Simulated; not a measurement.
# Quasiparticle gap of PdS2 (layers cut from the bulk crystal), part 2 of 2

Aim: the quasiparticle gap of PdS2 (layers cut from the bulk crystal), starting from PBEsol.

PBEsol, then G0W0 on it, plane waves, PAW. Known limits of the many-body steps: finite bands, screening cutoff and k mesh; no spin-orbit coupling in G0W0; no spin polarisation; screening cutoff under 40 eV in some runs; crude mesh.

So far. Step 3 (Bands along the symmetry lines): Over mesh and path the gap is 1.388 eV, from k = (0.300, 0.000, 0.000) to k = (0.500, 0.500, 0.000). The least direct gap found is 1.704 eV, at k = (0.400, 0.000, 0.000). On the 4×4×1 mesh alone the same run gives 1.394 eV, so that mesh misses an edge of PBEsol: 1.394 − 1.388 = +0.006 eV.

**4. The quasiparticle correction**

G0W0 replaces the xc potential by a self-energy built once from the orbitals of the start. Levels are corrected in the window of bands that the input names, at points of the mesh.

This step: G0W0 on PBEsol, plane waves, PAW.

input.yaml reads:

```yaml
crystal:
  lattice:
    - [5.3589725891, 0.0, 0.0]
    - [0.0, 5.4735729387, 0.0]
    - [0.0, 0.0, 25.8]
  atoms:
    - { symbol: S, position: [0.396071187, 0.8882803099, 0.4748556201] }
    - { symbol: S, position: [0.103928813, 0.3882803099, 0.4748556201] }
    - { symbol: Pd, position: [0.5, 0.5, 0.5] }
    - { symbol: Pd, position: [0.0, 0.0, 0.5] }
    - { symbol: S, position: [0.603928813, 0.1117196901, 0.5251443799] }
    - { symbol: S, position: [0.896071187, 0.6117196901, 0.5251443799] }
  periodic: [true, true, false]
kpoints:
  mp_grid: { grid: [2, 2, 1] }
hamiltonian:
  xc: pbesol
scf:
  occupations: { method: fixed }
  convergence: { dr2_threshold: 1.0e-10 }
gw:
  n_empty_bands: 607
  ecut_chi: 50.0
  qp_bands: [v2, c2]
  qp_kpoints: band_edges
  screening: { model: contour_deformation }
```

Started as:

```sh
$ dft run input.yaml --threads 4 --pin off --max-ram 17510MiB --backend cpu --events-out ev --progress --plain --runs-dir out
```

Numbers of over 12 decimals in the logs are rounded to 6 here.

What it wrote:

```text
[...]
Crystal: 6 atoms, lattice volume = 756.784 Å³
Basis set: ecut = 420 eV, 14725 PW (Γ)
Bands: 36, of which v1, the nominal top of the filled ones, is band 30 counted from 1 (29 counted from 0)
Symmetry: 4 space group operations
[...]
k-points: 4
[...]
SCF iter   1: F=—  HF=-17354.534379 eV  |F-HF|=—  |Δ(HF+E_count)|=         —  Δρ=3.41e-3  dr2=8.24e-2  ethr=1.77e-3  ⟨swp⟩=7.5  Hψ=780  notcnv=0  defer=16
[...]
SCF iter   9: F=-17354.520755 eV  HF=-17354.520755 eV  |F-HF|=2.91e-11  |Δ(HF+E_count)|=   1.05e-9  Δρ=6.21e-8  dr2=2.39e-11  ethr=1.00e-12  ⟨swp⟩=23.8  Hψ=861  notcnv=0
SCF 1 converged in 9 iterations: F = -17354.520755 eV  dr2 = 2.39e-11
[...]
WARN: eigensolver did not converge (k=2): 2 band(s) unlocked after 6 eigensolves, warm-restarted (20 sweeps on the last) at ethr=1.35e-11 eV (storage-precision floor; scheduled 1.00e-12 eV) (lowest unlocked band 640, counted from 0; max residual 3.38e-4 eV among the unlocked bands, 3.38e-4 eV over every band; other slots of this pass that fall short are told together in one closing line; warning suppressed until the next SCF loop or pass starts)
G₀W₀ screening: q 1/4
[... further progress lines ...]
SCF converged after 9 iterations
Free energy (F): -17354.520755 eV
[...]
Internal energy: -17354.520755 eV  (E = F + TS)
E sigma→0 (E₀):  -17354.520755 eV
Fermi energy:    -5.647866 eV
[...]
--- Band table (eV) ---
  k-point 0: bands = [... 26 lower, -7.2453, -6.5750, -6.5304, -5.6479, -3.4587, -3.2370, -2.9888, -2.3028, ... 2 higher]
  k-point 1: bands = [... 26 lower, -6.9921, -6.9921, -5.9349, -5.9349, -3.7459, -3.7459, -3.0146, -3.0146, ... 2 higher]
  k-point 2: bands = [... 26 lower, -7.1796, -7.1796, -5.8175, -5.8175, -3.9309, -3.9309, -2.5043, -2.5043, ... 2 higher]
  k-point 3: bands = [... 26 lower, -7.0456, -7.0456, -6.5533, -6.5533, -4.2860, -4.2860, -2.1538, -2.1538, ... 2 higher]
--- G₀W₀: contour deformation, 7 samples at zero and on the imaginary axis and 1 off it, 4 q-points, 607 empty bands' worth ---
  eigenvalues of the whole cell's RPA ε∞ on this k-mesh (on a slab, of 1 + 4πα/V) = 1.1153, 3.2657, 3.4155; static W/v taken at q = 0 is 0.526790
  band pass: the eigensolver left bands unlocked in 1 slot; of largest residual, k=2: 1 band unlocked, the lowest band 641 (counted from 1), max residual 2.36e-4 eV over all its bands; `*` marks the rows of those k-points, and any row can be off: every row's sums read bands of every k-point
  bands read: the sum over 637 bands ends inside a degenerate multiplet in 3 slots, whose members it reads at an even weight; the widest, k=1: bands 637 to 638 (counted from 1) at 1/2 each
  gw.qp_kpoints: band_edges: 4 of 4 stored k-points solved, in 1 pass; an edge of the gap read off the rows below is read off those points alone
    ik  band        ε_KS         Σx   Σc(E_QP)       V_xc       Z   E_QP_lin       E_QP  E_QP is
     0    29     -6.5304   -26.9898     4.0884   -22.6919  0.6753    -6.7420    -6.7399  root
     0    30     -5.6479   -23.6768     3.2587   -20.2219  0.6876    -5.8458    -5.8441  root
     0    31     -3.4587   -18.8672    -2.6454   -22.4426  0.6889    -2.4834    -2.5287  root
     0    32     -3.2370    -9.6763    -4.1490   -14.7183  0.6971    -2.2959    -2.3440  root
     1    29     -5.9349   -21.8895     2.9321   -18.7807  0.6902    -6.1130    -6.1116  root
     1    30     -5.9349   -21.8895     2.9321   -18.7807  0.6902    -6.1130    -6.1116  root
     1    31     -3.7459   -16.4514    -3.1127   -20.5097  0.6976    -2.7504    -2.8003  root
     1    32     -3.7459   -16.4514    -3.1127   -20.5097  0.6976    -2.7504    -2.8003  root
     2    29     -5.8175   -22.7396     3.0358   -19.5468  0.6903    -5.9755    -5.9744  root *
     2    30     -5.8175   -22.7396     3.0358   -19.5468  0.6903    -5.9755    -5.9744  root *
     2    31     -3.9309   -15.1817    -3.1243   -19.2276  0.7009    -2.9603    -3.0093  root *
     2    32     -3.9309   -15.1817    -3.1243   -19.2276  0.7009    -2.9603    -3.0093  root *
     3    29     -6.5533   -18.0241     2.5795   -15.1895  0.6782    -6.8122    -6.8083  root
     3    30     -6.5533   -18.0241     2.5795   -15.1895  0.6782    -6.8122    -6.8083  root
     3    31     -4.2860   -19.5119    -2.8336   -23.3973  0.6969    -3.1726    -3.2342  root
     3    32     -4.2860   -19.5119    -2.8336   -23.3973  0.6969    -3.1726    -3.2342  root
```

It took 3.1 min on 4 threads of Arm Neoverse V1, shared host; peak memory 6.1 GiB; 12 min of CPU time.

Numbers from this step:

| Property | Result |
| --- | --- |
| bands summed | 637 |
| plane waves in the screening matrix | 597 |
| q-points in the mesh | 4 |
| G0W0 gap over the corrected points | 2.610 eV |
| k of the valence top | 0, 0, 0 |
| k of the conduction bottom | -0.5, -0.5, 0 |
| starting gap on the mesh | 1.362 eV |
| Z at the valence top | 0.6876 |
| Z at the conduction bottom | 0.6969 |
| least direct G0W0 gap over the corrected points | 2.965 eV |

Over all 4 irreducible mesh points the G0W0 gap is 2.610 eV, from k = Γ to k = (-0.500, -0.500, 0.000). The PBEsol gap of this run on the mesh is 1.362 eV. The two states that bound the G0W0 gap lie that far apart at the start, so the correction of the gap is 2.610 − 1.362 = +1.248 eV. The start of this run differs from the step before in mesh (4×4×1 and 2×2×1). The program's warnings for this run: eigensolver not converged.

Labels follow the order of the start: v1 is the top filled band, c1 the lowest empty one; levels that stay degenerate share a row, the window can cut a multiplet, doubted levels are not marked in this list, bands outside the window were not corrected, and the list may be a part of the corrected levels. The levels before and after the correction (eV, zero at the valence-band top of each column):

|  | conduction bottom | valence top |
| --- | --- | --- |
| Kohn-Sham | 1.36 | 0.00 |
| G0W0 | 2.61 | 0.00 |

|  | level | occupation | energy (eV) |
| --- | --- | --- | --- |
| Kohn-Sham | Γ v2 | 2 | -0.883 |
| Kohn-Sham | Γ v1 | 2 | 0.000 |
| Kohn-Sham | Γ c1 | 0 | 2.189 |
| Kohn-Sham | Γ c2 | 0 | 2.411 |
| Kohn-Sham | (-0.5 -0.5 0) v2-v1 | 2 | -0.905 |
| Kohn-Sham | (-0.5 -0.5 0) c1-c2 | 0 | 1.362 |
| G0W0 | Γ v2 | 2 | -0.896 |
| G0W0 | Γ v1 | 2 | 0.000 |
| G0W0 | Γ c1 | 0 | 3.315 |
| G0W0 | Γ c2 | 0 | 3.500 |
| G0W0 | (-0.5 -0.5 0) v2-v1 | 2 | -0.964 |
| G0W0 | (-0.5 -0.5 0) c1-c2 | 0 | 2.610 |

The parts of the quasiparticle energy for the two states that bound the G0W0 gap, in eV on the run's own scale (QP = start + Σx + Σc − Vxc, with Σc at the quasiparticle energy):

| edge | k | band | start | Σx | Σc | Vxc | Z | QP |
| --- | --- | --- | --- | --- | --- | --- | --- | --- |
| valence top | Γ | 30 | −5.648 | −23.677 | 3.259 | −20.222 | 0.688 | −5.844 |
| conduction bottom | (-0.500, -0.500, 0.000) | 31 | −4.286 | −19.512 | −2.834 | −23.397 | 0.697 | −3.234 |

**5. Spin-orbit coupling in PBEsol**

This run has two-component orbitals with spin-orbit coupling.

This step: DFT, PBEsol with spin-orbit coupling, plane waves, PAW.

input.yaml, the sections that differ from step 4:

```yaml
kpoints:
  mp_grid: { grid: [4, 4, 1] }
  band_path:
    path:
      - [0.0, 0.0, 0.0]
      - [0.5, 0.0, 0.0]
      - [0.5, 0.5, 0.0]
      - [0.0, 0.5, 0.0]
      - [0.3, 0.0, 0.0]
      - [0.4, 0.0, 0.0]
    npoints: 1
scf:
  occupations: { method: fixed }
  n_extra_bands: 12
magnetization:
  noncollinear: true
  spin_orbit: true
output:
  eigenvalues: true
  forces: true
  stress: true
# crystal, hamiltonian: as in step 4
# gw: removed
```

What it wrote:

```text
[...]
non-collinear run that drives no moment, with spin-orbit: no starting moment large enough to seed its density (crystal.atoms[].spin), no starting occupations that ask for one, no magnetisation constraint and no magnetic field, so the semilocal B_xc is pinned to zero
Crystal: 6 atoms, lattice volume = 756.784 Å³
Basis set: ecut = 420 eV, 14725 PW (Γ), exchange–correlation on 72×80×360 points (8 copies of the dense FFT grid, shifted against one another)
Bands: 72, of which v1, the nominal top of the filled ones, is band 60 counted from 1 (59 counted from 0)
Symmetry: 4 space group operations + 4 with time reversal
[...]
k-points: 9 of 16
Projection manifold: j_resolved (fully-relativistic pseudo-atomic orbitals)
[...]
SCF iter   1: F=—  HF=-17365.125186 eV  |F-HF|=—  |Δ(HF+E_count)|=         —  Δρ=6.16e-2  dr2=3.92e1  dr2_m=0.00e0 (ungated)  ethr=3.10e-3  |M|=0.00e0 ∫|m|=0.00e0 μB  |m|>n=0.0e0 m-floor=0.0e0 τ_xc=0.0e0  β_m=0.30  ⟨swp⟩=8.4  Hψ=1788  notcnv=0  defer=70
[...]
spin=Noncollinear: Resta preconditioning applied to the charge; magnetization (m_x, m_y, m_z) channels mix plain (no charge-response kernel on spin).
SCF iter   2: F=—  HF=-17359.424234 eV  |F-HF|=—  |Δ(HF+E_count)|=    5.70e0  Δρ=2.27e-2  dr2=3.12e0  dr2_m=0.00e0 (ungated)  ethr=3.10e-3  |M|=0.00e0 ∫|m|=0.00e0 μB  |m|>n=0.0e0 m-floor=0.0e0 τ_xc=0.0e0  β_m=0.27  ⟨swp⟩=6.6  Hψ=1162  notcnv=0  defer=72
[...]
SCF iter   9: F=-17358.676816 eV  HF=-17358.676816 eV  |F-HF|=4.54e-8  |Δ(HF+E_count)|=   7.80e-7  Δρ=3.52e-6  dr2=6.92e-8  dr2_m=0.00e0 (ungated)  ethr=1.67e-10  |M|=0.00e0 ∫|m|=0.00e0 μB  |m|>n=0.0e0 m-floor=0.0e0 τ_xc=0.0e0  ⟨swp⟩=30.9  Hψ=3401  notcnv=0
SCF 1 converged in 9 iterations: F = -17358.676816 eV  dr2 = 6.92e-8
[...]
SCF converged after 9 iterations
Magnetization: |M| = 0.0000 μB,  M = (+0.0000, +0.0000, +0.0000) μB
Absolute magnetization: 0.0000 μB (∫|m|)
  site 0: m = (+0.0000, +0.0000, +0.0000) μB, |m| = 0.0000 μB  (R = 0.87 Å)
  site 1: m = (+0.0000, +0.0000, +0.0000) μB, |m| = 0.0000 μB  (R = 0.87 Å)
  site 2: m = (+0.0000, +0.0000, +0.0000) μB, |m| = 0.0000 μB  (R = 0.94 Å)
  site 3: m = (+0.0000, +0.0000, +0.0000) μB, |m| = 0.0000 μB  (R = 0.94 Å)
  site 4: m = (+0.0000, +0.0000, +0.0000) μB, |m| = 0.0000 μB  (R = 0.87 Å)
  site 5: m = (+0.0000, +0.0000, +0.0000) μB, |m| = 0.0000 μB  (R = 0.87 Å)
Free energy (F): -17358.676816 eV
[...]
Internal energy: -17358.676816 eV  (E = F + TS)
E sigma→0 (E₀):  -17358.676816 eV
Fermi energy:    -5.581370 eV
[...]
--- Forces (eV/Å), atoms counted from 1 ---
  atom   1  S      0.00525087    -0.00079416    -0.00970156
  atom   2  S     -0.00525087    -0.00079416    -0.00970156
  atom   3  Pd    -0.00000000     0.00000000     0.00000000
  atom   4  Pd    -0.00000000     0.00000000     0.00000000
  atom   5  S     -0.00525087     0.00079416     0.00970156
  atom   6  S      0.00525087     0.00079416     0.00970156
  max |Σ_I F_I| component: 0.00e0 eV/Å
--- 2D stress c σ (N/m, compression-positive) ---
        0.487774       0.000000       0.000000
        0.000000       0.508139       0.000000
        0.000000       0.000000       0.000000
  P = ½ c Tr σ = 0.4980 N/m
--- Band table (eV; the first three rows and the last of 9) ---
  k-point 0: bands = [... 56 lower, -6.4052, -6.4052, -5.5814, -5.5814, -3.3839, -3.3839, -3.1923, -3.1923, ... 8 higher]
  k-point 1: bands = [... 56 lower, -6.4032, -6.4032, -5.6671, -5.6671, -3.6021, -3.6021, -3.5064, -3.5064, ... 8 higher]
  k-point 2: bands = [... 56 lower, -5.8824, -5.8824, -5.8824, -5.8824, -3.6719, -3.6719, -3.6719, -3.6719, ... 8 higher]
  k-point 8: bands = [... 56 lower, -6.5279, -6.5279, -6.5082, -6.5082, -4.2109, -4.2109, -4.1710, -4.1710, ... 8 higher]
```

It took 70 s on 4 threads; peak memory 3.1 GiB; 4.6 min of CPU time.

This step gave:

```yaml
gap: 1.369 eV
valence_top_at: k = (0.300, 0.000, 0.000)
conduction_bottom_at: S
least_direct_gap: 1.701 eV
cell_height: 25.8 Å
thickness_between_outer_atoms: 1.297 Å
ionisation_potential_top_face: 5.580 eV
electron_affinity_top_face: 4.211 eV
```

Over mesh and listed points the gap is 1.369 eV, from k = (0.300, 0.000, 0.000) to k = (0.500, 0.500, 0.000). The least direct gap found is 1.701 eV, at k = (0.400, 0.000, 0.000). On the 4×4×1 mesh alone the same run gives 1.370 eV, so that mesh misses an edge of PBEsol+SOC: 1.370 − 1.369 = +0.001 eV. PBEsol+SOC against PBEsol: 1.369 − 1.388 = −0.019 eV, with the same mesh, set of files (read in its fully relativistic form for the spin-orbit run) and cutoff, and both edges at the same k points. The spin-orbit run sees mesh and listed points alone, so its gap is an upper bound: the coupling can move an edge off these points, and the change over the zone, its sign included where it is small, is not known.

**6. The runs together**

Each gap is the least one over the points named; times are wall times on shared hosts, not benchmarks. A G0W0 time includes the run's own self-consistent start. Runs with listed points see these and the mesh alone, so an edge that moves elsewhere is missed. Rows marked * are further runs, not shown as steps, whose inputs differ from the G0W0 step on the same start in the columns given; solver thresholds can differ too. Rows marked ? have an edge level that the program doubts. Symmetry makes (0.500, 0.500, 0.000) and (-0.500, -0.500, 0.000) one point.

| level | mesh | files, cutoff | bands summed, screening | points | gap (eV) | valence top | conduction bottom | least direct gap (eV) | time |
| --- | --- | --- | --- | --- | --- | --- | --- | --- | --- |
| PBEsol | 4×4×1 | soft_2 PAW, 420 eV | - | mesh and path | 1.388 | (0.300, 0.000, 0.000) | (0.500, 0.500, 0.000) | 1.704 | 15 s |
| PBEsol+SOC | 4×4×1 | soft_2 PAW, 420 eV | - | mesh and listed points | 1.369 | (0.300, 0.000, 0.000) | (0.500, 0.500, 0.000) | 1.701 | 70 s |
| G0W0@PBEsol*? | 2×2×1 | soft_2 PAW, 420 eV | 284, 28 eV | all 4 irreducible mesh points | 2.653 | Γ | (-0.500, -0.500, 0.000) | 3.019 | 40 s |
| G0W0@PBEsol | 2×2×1 | soft_2 PAW, 420 eV | 637, 50 eV | all 4 irreducible mesh points | 2.610 | Γ | (-0.500, -0.500, 0.000) | 2.965 | 3.1 min |

**7. Outcome**

```
PBEsol gap over mesh and path                      : 1.388 eV, from k = (0.300, 0.000, 0.000) to k = (0.500, 0.500, 0.000)
G0W0@PBEsol gap over all 4 irreducible mesh points : 2.610 eV, from k = Γ to k = (-0.500, -0.500, 0.000)
PBEsol+SOC gap over mesh and listed points         : 1.369 eV
GW settings                                        : 2×2×1 mesh, 607 empty bands, screening to 50 eV
known limits                                       : finite bands, screening cutoff and k mesh; no spin-orbit coupling in G0W0; no spin polarisation; screening cutoff under 40 eV in some runs; crude mesh
```

What this shows: Over all 4 irreducible mesh points the G0W0 gap is 2.610 eV, from k = Γ to k = (-0.500, -0.500, 0.000). The PBEsol gap of this run on the mesh is 1.362 eV. The two states that bound the G0W0 gap lie that far apart at the start, so the correction of the gap is 2.610 − 1.362 = +1.248 eV. The valence state moves by −5.844 − (−5.648) = −0.196 eV and the conduction state by −3.234 − (−4.286) = +1.052 eV, on the run's own scale; how far single levels stand from their limit in bands is not shown. Over mesh and path, PBEsol puts the valence top at k = (0.300, 0.000, 0.000), which is no corrected point. The start's gap on the mesh of the G0W0 run, 1.362 eV, is no wider than the 1.388 eV found there (the runs differ in mesh (4×4×1 and 2×2×1)), so it is not shown that this mesh misses an edge. Levels at other points were not corrected, so a lower G0W0 gap elsewhere in the zone is not ruled out. From 284 bands and 28 eV to 637 bands and 50 eV the gap moves by 2.610 − 2.653 = −0.043 eV; bands and screening cutoff rise together, so their parts are not told apart. Two runs can't test a law of convergence, so the limit is not known. PBEsol+SOC against PBEsol: 1.369 − 1.388 = −0.019 eV, with the same mesh, set of files (read in its fully relativistic form for the spin-orbit run) and cutoff, and both edges at the same k points. The spin-orbit run sees mesh and listed points alone, so its gap is an upper bound: the coupling can move an edge off these points, and the change over the zone, its sign included where it is small, is not known. What spin-orbit coupling does to the G0W0 levels was not computed, so no sum with the G0W0 gap is formed. For the G0W0 step: the program's warnings for this run: eigensolver not converged. The G0W0 runs are scalar-relativistic. The runs have no spin polarisation, and the cell holds Pd; whether a magnetic state lies lower is not shown here. Where d states form a band edge, one-shot GW is known to depend on its start; the orbital character of the edges was not analysed here. No pair of G0W0 runs that differ in the mesh alone is shown (2×2×1 is a supercell whose nearest images lie 11 Å apart), so the error from the mesh is not known here. G0W0 is shown with one set of atomic data (soft_2 PAW), so the error from the files is not known here. A screening cutoff under 40 eV is crude: G0W0@PBEsol with 284 bands at 28 eV. The 2×2×1 mesh is crude for this cell: the images of its supercell lie only 11 Å apart.

[Paths, hosts, dates, memory and timing lines, banners, echoed tables and standing remarks are left out of the program output.]

[Logs are printed without paths, hosts, clocks, repeated set-up lines and the standing remarks that a program may print on its own settings, such as how far it seeks lower states.]

[Runs of the session that timed out or met a known fault of the program may be left out.]

[Cells called generated may have been cut or substituted from an entry of the Crystallography Open Database or the Materials Project.]

[Hosts, paths, dates, database ids (printed as entryN), source tags and the programs' standing remarks are cut or masked in the printed files.]
